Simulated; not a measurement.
# HfS2 (layers cut from the bulk crystal): band gap by G0W0 on PBE, part 2 of 2

How far does one-shot GW move the PBE gap of HfS2 (layers cut from the bulk crystal)?

PBE, then G0W0 on it, plane waves, PAW. Known limits of the many-body steps: finite bands, screening cutoff and k mesh; no spin-orbit coupling in G0W0; screening cutoff under 40 eV in some runs.

So far. Step 3 (The PBE band structure): Over mesh and path the gap is 1.136 eV, from k = Γ to k = (0.500, 0.000, 0.000). The least direct gap found is 2.001 eV, at k = (0.250, 0.000, 0.000).

### 4. G0W0 on the 6×6×1 mesh

G0W0 replaces the xc potential by a self-energy built once from the orbitals of the start. Levels are corrected in the window of bands that the input names, at points of the mesh.

This step: G0W0 on PBE, plane waves, PAW; PAW set soft_1.

File input.yaml:

```yaml
crystal:
  lattice:
    - [3.6160526248, 0.0, 0.0]
    - [-1.8080263124, 3.1315934345, 0.0]
    - [0.0, 0.0, 40.6]
  atoms:
    - { symbol: S, position: [0.3333333333, 0.6666666667, 0.3928857554] }
    - { symbol: Hf, position: [0.0, 0.0, 0.4287355543] }
    - { symbol: S, position: [0.6666666667, 0.3333333333, 0.4645152902] }
    - { symbol: S, position: [0.3333333333, 0.6666666667, 0.5354847098] }
    - { symbol: Hf, position: [0.0, 0.0, 0.5712644457] }
    - { symbol: S, position: [0.6666666667, 0.3333333333, 0.6071142446] }
  periodic: [true, true, false]
kpoints:
  mp_grid: { grid: [6, 6, 1] }
hamiltonian:
  xc: pbe
  pseudopotentials: { kind: paw, paw: { folder: soft_1 } }
scf:
  occupations: { method: fixed }
  convergence: { dr2_threshold: 1.0e-10 }
gw:
  n_empty_bands: 369
  ecut_chi: 50.0
  qp_bands: [v2, c2]
  qp_kpoints: band_edges
  screening: { model: contour_deformation }
```

On the command line:

```console
$ dft run input.yaml --threads 4 --pin off --max-ram 17510MiB --backend cpu --events-out ev --progress --plain --runs-dir out
```

Numbers of over 12 decimals in the logs are rounded to 6 here.

Output:

```text
[...]
Crystal: 6 atoms, lattice volume = 459.755 Å³
Basis set: ecut = 420 eV, 8871 PW (Γ)
Bands: 46, of which v1, the nominal top of the filled ones, is band 38 counted from 1 (37 counted from 0)
Symmetry: 12 space group operations
[...]
k-points: 7 of 36
[...]
SCF iter   1: F=—  HF=-35063.761707 eV  |F-HF|=—  |Δ(HF+E_count)|=         —  Δρ=2.84e-2  dr2=5.95e0  ethr=3.10e-3  ⟨swp⟩=7.0  Hψ=1551  notcnv=0  defer=39
[...]
SCF iter  14: F=-35062.012522 eV  HF=-35062.012522 eV  |F-HF|=7.28e-11  |Δ(HF+E_count)|=  2.18e-10  Δρ=5.41e-8  dr2=1.82e-11  ethr=1.00e-12  ⟨swp⟩=23.0  Hψ=1868  notcnv=0
SCF 1 converged in 14 iterations: F = -35062.012522 eV  dr2 = 1.82e-11
[...]
G₀W₀ screening: q 1/7
[... further progress lines ...]
SCF converged after 14 iterations
Free energy (F): -35062.012522 eV
[...]
Internal energy: -35062.012522 eV  (E = F + TS)
E sigma→0 (E₀):  -35062.012522 eV
Fermi energy:    -6.319120 eV
[...]
--- Band table (eV; the first three rows and the last of 7) ---
  k-point 0: bands = [... 34 lower, -6.4041, -6.4041, -6.3191, -6.3191, -4.3095, -4.3095, -4.2824, -4.2824, ... 4 higher]
  k-point 1: bands = [... 34 lower, -7.0808, -7.0068, -6.8919, -6.5518, -4.4486, -4.4261, -3.5237, -3.5129, ... 4 higher]
  k-point 2: bands = [... 34 lower, -7.5054, -7.4727, -7.3358, -7.0441, -4.9874, -4.9195, -2.6238, -2.5716, ... 4 higher]
  k-point 6: bands = [... 34 lower, -8.3462, -8.1527, -8.1527, -8.0218, -3.5888, -3.4803, -2.8496, -2.8496, ... 4 higher]
--- G₀W₀: contour deformation, 7 samples at zero and on the imaginary axis and 1 off it, 36 q-points, 369 empty bands' worth ---
  eigenvalues of the whole cell's RPA ε∞ on this k-mesh (on a slab, of 1 + 4πα/V) = 1.2271, 4.1381, 4.1381; static W/v taken at q = 0 is 0.413544
  gw.qp_kpoints: band_edges: 4 of 7 stored k-points solved, in 1 pass; an edge of the gap read off the rows below is read off those points alone
    valence top: of the k-points left out ik 4 came nearest to being solved in a further pass, in band 38 (counted from 1, as in the quasiparticle table): it holds the edge there only if its correction is more favourable than any solved in that band by at least 0.577 eV; those differ by 0.120 eV
    conduction bottom: of the k-points left out ik 5 came nearest to being solved in a further pass, in band 39 (counted from 1, as in the quasiparticle table): it holds the edge there only if its correction is more favourable than any solved in that band by at least 0.886 eV; those differ by 0.141 eV
    ik  band        ε_KS         Σx   Σc(E_QP)       V_xc       Z   E_QP_lin       E_QP  E_QP is
     0    37     -6.3191   -18.6550     2.0290   -16.3851  0.7405    -6.5615    -6.5600  root
     0    38     -6.3191   -18.6550     2.0290   -16.3851  0.7405    -6.5615    -6.5600  root
     0    39     -4.3095   -10.7417    -4.3194   -15.8705  0.7431    -3.4774    -3.5001  root
     0    40     -4.3095   -10.7417    -4.3194   -15.8705  0.7431    -3.4774    -3.5001  root
     1    37     -6.8919   -18.1708     1.9742   -15.9265  0.7360    -7.1640    -7.1620  root
     1    38     -6.5518   -18.1257     2.1944   -15.6512  0.7324    -6.8340    -6.8318  root
     1    39     -4.4486   -10.4594    -4.0809   -15.2940  0.7449    -3.6759    -3.6949  root
     1    40     -4.4261   -10.4575    -4.1136   -15.3285  0.7436    -3.6492    -3.6687  root
     2    37     -7.3358   -18.4048     2.3248   -15.7401  0.7307    -7.6794    -7.6756  root
     2    38     -7.0441   -18.1674     2.3665   -15.4879  0.7257    -7.3602    -7.3572  root
     2    39     -4.9874   -10.0677    -3.7998   -14.5542  0.7489    -4.2867    -4.3006  root
     2    40     -4.9195   -10.2433    -3.7498   -14.6912  0.7477    -4.2068    -4.2213  root
     3    37     -7.3707   -18.1402     2.4948   -15.2915  0.7220    -7.7290    -7.7247  root
     3    38     -7.3349   -18.6629     2.4859   -15.8163  0.7306    -7.6999    -7.6956  root
     3    39     -5.1826   -10.2198    -3.6172   -14.5053  0.7489    -4.5017    -4.5143  root
     3    40     -5.1087   -10.3727    -3.5800   -14.6344  0.7478    -4.4137    -4.4270  root
```

Elapsed: 2.3 min, on 4 threads of Arm Neoverse V2, shared host; peak memory 2.9 GiB; 9 min of CPU time.

Numbers from this step:

```yaml
bands_summed: 407
plane_waves_in_the_screening_matrix: 359
q_points_in_the_mesh: 36
g0w0_gap_over_the_corrected_points: 2.046 eV
k_of_the_valence_top: 0, 0, 0
k_of_the_conduction_bottom: 0, -0.5, 0
starting_gap_on_the_mesh: 1.136 eV
z_at_the_valence_top: 0.7405
z_at_the_conduction_bottom: 0.7489
least_direct_g0w0_gap_over_the_corrected_points: 3.057 eV
```

Over 4 of 7 irreducible mesh points the G0W0 gap is 2.046 eV, from k = Γ to k = (0.000, -0.500, 0.000). The PBE gap of this run on the mesh is 1.136 eV. The two states that bound the G0W0 gap lie that far apart at the start, so the correction of the gap is 2.046 − 1.136 = +0.910 eV.

Labels follow the order of the start: v1 is the top filled band, c1 the lowest empty one; levels that stay degenerate share a row, the window can cut a multiplet, doubted levels are not marked in this list, bands outside the window were not corrected, and the list may be a part of the corrected levels. The levels before and after the correction (eV, zero at the valence-band top of each column):

|  | conduction bottom | valence top |
| --- | --- | --- |
| Kohn-Sham | 1.14 | 0.00 |
| G0W0 | 2.05 | 0.00 |

|  | level | occupation | energy (eV) |
| --- | --- | --- | --- |
| Kohn-Sham | Γ v2-v1 | 2 | 0.000 |
| Kohn-Sham | Γ c1-c2 | 0 | 2.010 |
| Kohn-Sham | (0 -0.5 0) v2 | 2 | -1.052 |
| Kohn-Sham | (0 -0.5 0) v1 | 2 | -1.016 |
| Kohn-Sham | (0 -0.5 0) c1 | 0 | 1.136 |
| Kohn-Sham | (0 -0.5 0) c2 | 0 | 1.210 |
| G0W0 | Γ v2-v1 | 2 | 0.000 |
| G0W0 | Γ c1-c2 | 0 | 3.060 |
| G0W0 | (0 -0.5 0) v2 | 2 | -1.165 |
| G0W0 | (0 -0.5 0) v1 | 2 | -1.136 |
| G0W0 | (0 -0.5 0) c1 | 0 | 2.046 |
| G0W0 | (0 -0.5 0) c2 | 0 | 2.133 |

The parts of the quasiparticle energy for the two states that bound the G0W0 gap, in eV on the run's own scale (QP = start + Σx + Σc − Vxc, with Σc at the quasiparticle energy):

| edge | k | band | start | Σx | Σc | Vxc | Z | QP |
| --- | --- | --- | --- | --- | --- | --- | --- | --- |
| valence top | Γ | 37 | −6.319 | −18.655 | 2.029 | −16.385 | 0.741 | −6.560 |
| conduction bottom | (0.000, -0.500, 0.000) | 39 | −5.183 | −10.220 | −3.617 | −14.505 | 0.749 | −4.514 |

### 5. Spin-orbit coupling

This run has two-component orbitals with spin-orbit coupling.

This step: DFT, PBE with spin-orbit coupling, plane waves, PAW; PAW set soft_1.

input.yaml: that of step 4 with these lines changed.

```diff
@@ -15,13 +15,21 @@
   mp_grid: { grid: [6, 6, 1] }
+  band_path:
+    path:
+      - [0.0, 0.0, 0.0]
+      - [0.5, 0.0, 0.0]
+      - [0.3333333333, 0.3333333333, 0.0]
+      - [0.25, 0.0, 0.0]
+    npoints: 1
 hamiltonian:
   xc: pbe
-  pseudopotentials: { kind: paw, paw: { folder: soft_1 } }
+  pseudopotentials: { kind: paw_fr, paw: { folder: soft_1 } }
 scf:
-  occupations: { method: fixed }
-  convergence: { dr2_threshold: 1.0e-10 }
-gw:
-  n_empty_bands: 369
-  ecut_chi: 50.0
-  qp_bands: [v2, c2]
-  qp_kpoints: band_edges
-  screening: { model: contour_deformation }
+  occupations: { method: fermi_dirac, width: 0.02 }
+  n_extra_bands: 12
+magnetization:
+  noncollinear: true
+  spin_orbit: true
+output:
+  eigenvalues: true
+  forces: true
+  stress: true
```

Output:

```text
[...]
non-collinear run that drives no moment, with spin-orbit: no starting moment large enough to seed its density (crystal.atoms[].spin), no starting occupations that ask for one, no magnetisation constraint and no magnetic field, so the semilocal B_xc is pinned to zero
Crystal: 6 atoms, lattice volume = 459.755 Å³
Basis set: ecut = 420 eV, 8871 PW (Γ), exchange–correlation on 50×50×576 points (8 copies of the dense FFT grid, shifted against one another)
Bands: 88, of which v1, the nominal top of the filled ones, is band 76 counted from 1 (75 counted from 0)
Symmetry: 12 space group operations + 12 with time reversal
[...]
k-points: 7 of 36
Projection manifold: j_resolved (fully-relativistic pseudo-atomic orbitals)
[...]
SCF iter   1: F=—  HF=-35101.047924 eV  |F-HF|=—  |Δ(HF+E_count)|=         —  Δρ=2.85e-2  dr2=5.94e0  dr2_m=0.00e0 (ungated)  ethr=3.10e-3  |M|=0.00e0 ∫|m|=0.00e0 μB  |m|>n=0.0e0 m-floor=0.0e0 τ_xc=0.0e0  β_m=0.30  ⟨swp⟩=11.6  Hψ=2090  notcnv=0
[...]
spin=Noncollinear: Resta preconditioning applied to the charge; magnetization (m_x, m_y, m_z) channels mix plain (no charge-response kernel on spin).
SCF iter   2: F=—  HF=-35099.689837 eV  |F-HF|=—  |Δ(HF+E_count)|=    1.36e0  Δρ=1.60e-2  dr2=1.51e0  dr2_m=0.00e0 (ungated)  ethr=3.10e-3  |M|=0.00e0 ∫|m|=0.00e0 μB  |m|>n=0.0e0 m-floor=0.0e0 τ_xc=0.0e0  β_m=0.44  ⟨swp⟩=4.9  Hψ=672  notcnv=0  defer=48
[...]
SCF iter  11: F=-35099.322167 eV  HF=-35099.322167 eV  |F-HF|=1.10e-8  |Δ(HF+E_count)|=   9.65e-9  Δρ=1.16e-6  dr2=1.30e-8  dr2_m=0.00e0 (ungated)  ethr=1.32e-10  |M|=0.00e0 ∫|m|=0.00e0 μB  |m|>n=0.0e0 m-floor=0.0e0 τ_xc=0.0e0  ⟨swp⟩=21.6  Hψ=2105  notcnv=0
SCF 1 converged in 11 iterations: F = -35099.322167 eV  dr2 = 1.30e-8
[...]
SCF converged after 11 iterations
Magnetization: |M| = 0.0000 μB,  M = (+0.0000, +0.0000, +0.0000) μB
Absolute magnetization: 0.0000 μB (∫|m|)
  site 0: m = (+0.0000, +0.0000, +0.0000) μB, |m| = 0.0000 μB  (R = 1.05 Å)
  site 1: m = (+0.0000, +0.0000, +0.0000) μB, |m| = 0.0000 μB  (R = 1.05 Å)
  site 2: m = (+0.0000, +0.0000, +0.0000) μB, |m| = 0.0000 μB  (R = 1.05 Å)
  site 3: m = (+0.0000, +0.0000, +0.0000) μB, |m| = 0.0000 μB  (R = 1.05 Å)
  site 4: m = (+0.0000, +0.0000, +0.0000) μB, |m| = 0.0000 μB  (R = 1.05 Å)
  site 5: m = (+0.0000, +0.0000, +0.0000) μB, |m| = 0.0000 μB  (R = 1.05 Å)
Free energy (F): -35099.322167 eV
[...]
Internal energy: -35099.322167 eV  (E = F + TS)
E sigma→0 (E₀):  -35099.322167 eV
Fermi energy:    -5.724759 eV
[...]
--- Forces (eV/Å), atoms counted from 1 ---
  atom   1  S      0.00000000    -0.00000000    -0.07070851
  atom   2  Hf    -0.00000000    -0.00000000    -0.07467825
  atom   3  S      0.00000000     0.00000000    -0.04366415
  atom   4  S     -0.00000000    -0.00000000     0.04366415
  atom   5  Hf     0.00000000     0.00000000     0.07467825
  atom   6  S      0.00000000     0.00000000     0.07070851
  max |Σ_I F_I| component: 0.00e0 eV/Å
--- 2D stress c σ (N/m, compression-positive) ---
        2.385231      -0.000000       0.000000
       -0.000000       2.385231       0.000000
        0.000000       0.000000       0.000000
  P = ½ c Tr σ = 2.3852 N/m
--- Band table (eV; the first three rows and the last of 7) ---
  k-point 0: bands = [... 72 lower, -6.3379, -6.3379, -6.2506, -6.2506, -4.3233, -4.3233, -4.3103, -4.3103, ... 8 higher]
  k-point 1: bands = [... 72 lower, -6.8906, -6.8906, -6.5417, -6.5417, -4.4458, -4.4458, -4.4242, -4.4242, ... 8 higher]
  k-point 2: bands = [... 72 lower, -7.3514, -7.3514, -7.0217, -7.0217, -4.9809, -4.9809, -4.9135, -4.9135, ... 8 higher]
  k-point 6: bands = [... 72 lower, -8.1477, -8.1477, -8.0009, -8.0009, -3.5915, -3.5915, -3.4886, -3.4886, ... 8 higher]
```

The job ended after 31 s (4 threads; peak memory 2.5 GiB).

Numbers from this step:

```
gap                             : 1.074 eV
valence top at                  : Γ
conduction bottom at            : M
least direct gap                : 1.927 eV
cell height                     : 40.6 Å
thickness between outer atoms   : 8.698 Å
ionisation potential (top face) : 6.251 eV
electron affinity (top face)    : 5.177 eV
```

Over mesh and listed points the gap is 1.074 eV, from k = Γ to k = (0.500, 0.000, 0.000). The least direct gap found is 1.927 eV, at k = Γ. PBE+SOC against PBE: 1.074 − 1.136 = −0.062 eV, with the same mesh, set of files (read in its fully relativistic form for the spin-orbit run) and cutoff, and both edges at the same k points. The spin-orbit run sees mesh and listed points alone, so its gap is an upper bound: the coupling can move an edge off these points, and the change over the zone, its sign included where it is small, is not known.

### 6. The runs together

Each gap is the least one over the points named; times are wall times on shared hosts, not benchmarks. A G0W0 time includes the run's own self-consistent start. Runs with listed points see these and the mesh alone, so an edge that moves elsewhere is missed. Rows marked * are further runs, not shown as steps, whose inputs differ from the G0W0 step on the same start in the columns given; solver thresholds can differ too. Symmetry makes (0.500, 0.000, 0.000) and (0.000, -0.500, 0.000) one point.

| level | mesh | files, cutoff | bands summed, screening | points | gap (eV) | valence top | conduction bottom | least direct gap (eV) | time |
| --- | --- | --- | --- | --- | --- | --- | --- | --- | --- |
| PBE | 6×6×1 | soft_1 PAW, 420 eV | - | mesh and path | 1.136 | Γ | (0.500, 0.000, 0.000) | 2.001 | 6.3 s |
| PBE+SOC | 6×6×1 | soft_1 PAW, 420 eV | - | mesh and listed points | 1.074 | Γ | (0.500, 0.000, 0.000) | 1.927 | 31 s |
| G0W0@PBE* | 6×6×1 | soft_1 PAW, 420 eV | 192, 28 eV | 4 of 7 irreducible mesh points | 2.032 | Γ | (0.000, -0.500, 0.000) | 3.078 | 46 s |
| G0W0@PBE | 6×6×1 | soft_1 PAW, 420 eV | 407, 50 eV | 4 of 7 irreducible mesh points | 2.046 | Γ | (0.000, -0.500, 0.000) | 3.057 | 2.3 min |

### 7. Outcome

```
PBE gap over mesh and path                       : 1.136 eV, from k = Γ to k = (0.500, 0.000, 0.000)
G0W0@PBE gap over 4 of 7 irreducible mesh points : 2.046 eV, from k = Γ to k = (0.000, -0.500, 0.000)
PBE+SOC gap over mesh and listed points          : 1.074 eV
GW settings                                      : 6×6×1 mesh, 369 empty bands, screening to 50 eV, PAW set soft_1 files
known limits                                     : finite bands, screening cutoff and k mesh; no spin-orbit coupling in G0W0; screening cutoff under 40 eV in some runs
```

In words: Over 4 of 7 irreducible mesh points the G0W0 gap is 2.046 eV, from k = Γ to k = (0.000, -0.500, 0.000). The PBE gap of this run on the mesh is 1.136 eV. The two states that bound the G0W0 gap lie that far apart at the start, so the correction of the gap is 2.046 − 1.136 = +0.910 eV. The valence state moves by −6.560 − (−6.319) = −0.241 eV and the conduction state by −4.514 − (−5.183) = +0.669 eV, on the run's own scale; with 192 bands the edge states move by +0.020 and +0.916 eV, so the split between the edges depends on the bands and cutoff. Both edges that PBE shows over mesh and path lie at k points where levels were corrected. Levels at other points were not corrected, so a lower G0W0 gap elsewhere in the zone is not ruled out. From 192 bands and 28 eV to 407 bands and 50 eV the gap moves by 2.046 − 2.032 = +0.014 eV; bands and screening cutoff rise together, so their parts are not told apart. Two runs can't test a law of convergence, so the limit is not known. PBE+SOC against PBE: 1.074 − 1.136 = −0.062 eV, with the same mesh, set of files (read in its fully relativistic form for the spin-orbit run) and cutoff, and both edges at the same k points. The spin-orbit run sees mesh and listed points alone, so its gap is an upper bound: the coupling can move an edge off these points, and the change over the zone, its sign included where it is small, is not known. What spin-orbit coupling does to the G0W0 levels was not computed, so no sum with the G0W0 gap is formed. The G0W0 runs are scalar-relativistic. No pair of G0W0 runs that differ in the mesh alone is shown (6×6×1 is a supercell whose nearest images lie 22 Å apart), so the error from the mesh is not known here. G0W0 is shown with one set of atomic data (soft_1 PAW), so the error from the files is not known here. A screening cutoff under 40 eV is crude: G0W0@PBE with 192 bands at 28 eV.

[Paths, hosts, dates, memory and timing lines, banners, echoed tables and standing remarks are left out of the program output.]

[Logs are printed without paths, hosts, clocks, repeated set-up lines and the standing remarks that a program may print on its own settings, such as how far it seeks lower states.]

[Runs of the session that timed out or met a known fault of the program may be left out.]

[Cells called generated may have been cut or substituted from an entry of the Crystallography Open Database or the Materials Project.]

[Hosts, paths, dates, database ids (printed as entryN), source tags and the programs' standing remarks are cut or masked in the printed files.]
